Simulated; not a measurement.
**What do other settings change for bare CsH nanowire along [001] (32 atoms)?**

The cell holds 32 atoms: 16 Cs and 16 H. Its edges and angles: a = 12.188 Å, b = 12.188 Å, c = 25.504 Å, α = 90.0°, β = 90.0°, γ = 90.0°. It derives from CsH (rock-salt). Square section of size parameter 3.53 Å cut from rock-salt CsH (a = 6.376 Å) along [001], 4 periods, 9 Å of vacuum; not relaxed, displaced by a Gaussian of 0.02 Å. Vacuum lies along a and b. The structure repeats along c.

Geometry: as in the input.

Reference run: Kohn-Sham DFT, PBE, PAW (set soft_2), plane waves, cutoff 420 eV, Γ point, fermi-dirac smearing of 0.05 eV.

* r.m.s. force component: 0.08901 eV/Å
* gap (highest filled to lowest empty level): 2.579 eV
* SCF cycles: 6
* time: 10 s on 8 threads of AMD EPYC 7R43, shared host

The database entry behind the starting cell differs from later determinations by our own check (0.1 to 0.3 % short, probably kX units), so it need not match the best structure at ambient conditions.

**Question.** The same geometry is run again with each of these changes. How far do the results move, and how long does each run take?
- JTH PAW set (1200 eV)
- functional RPBE
- cutoff 200 eV
- rPW86 exchange with PBE correlation+rVV10
- support functions high
- functional r2SCAN (500 eV)
- k-mesh 1×1×2
- cutoff 350 eV
- repeat of the reference

Differences are against the plane-wave reference (Kohn-Sham DFT, PBE, PAW (set soft_2), plane waves), whose r.m.s. force component is 0.0890 eV/Å. Energies are set beside the reference only for runs with its functional, potentials and electron count. Times are for 8 threads of AMD EPYC 7R43, shared host. The reference's time includes grids, which some other runs skip.

| run | Δ force, r.m.s. (meV/Å) | share of r.m.s. force (%) | Δ energy (meV/atom) | Δ gap (eV) | cycles | time | host memory (GiB) |
| --- | --- | --- | --- | --- | --- | --- | --- |
| reference | - | - | - | - | 6 | 10 s | 2.4 |
| JTH PAW set (1200 eV) | 2.76 | 3.10 | - | -0.0038 | 10 | 69 s | 14 |
| functional RPBE | 47.3 | 53.1 | - | -0.204 | 7 | 6.6 s | 2.4 |
| cutoff 200 eV | 2.62 | 2.94 | 146 | -0.0025 | 7 | 2.5 s | 0.98 |
| rPW86 exchange with PBE correlation+rVV10 | 24.6 | 27.6 | - | 0.135 | 6 | 19 s | 3.4 |
| support functions high | 0.074 | 0.0827 | -0.913 | -3.0e-4 | 21 | 2.6 min | 8.0 |
| functional r2SCAN (500 eV) | 8.32 | 9.35 | - | 0.605 | 7 | 27 s | 8.0 |
| k-mesh 1×1×2 | 0.079 | 0.0887 | -0.0448 | 2.0e-4 | 6 | 14 s | 5.5 |
| cutoff 350 eV | 0.316 | 0.355 | 3.26 | -1.0e-4 | 6 | 6.5 s | 1.8 |
| repeat of the reference | 0 | 3.0e-4 | 0 | 0 | 6 | 8.4 s | 2.4 |

Among the changes of functional, dispersion, potentials or spin set against this reference, functional RPBE moves the forces most, by 47 meV/Å r.m.s. (53 %). Among numerical settings the force difference runs from 0.074 meV/Å (support functions high) to 2.6 meV/Å (cutoff 200 eV). At 32 atoms the run with support functions high takes roughly 15 times the time of plane waves (whose run also made extra analyses, so the like-for-like ratio is larger), in 21 SCF cycles against 6. Differences between support functions and plane waves include what basis error the plane-wave run still has. 

[Hosts, paths, dates, database ids (printed as entryN), source tags and the programs' standing remarks are cut or masked in the printed files.]
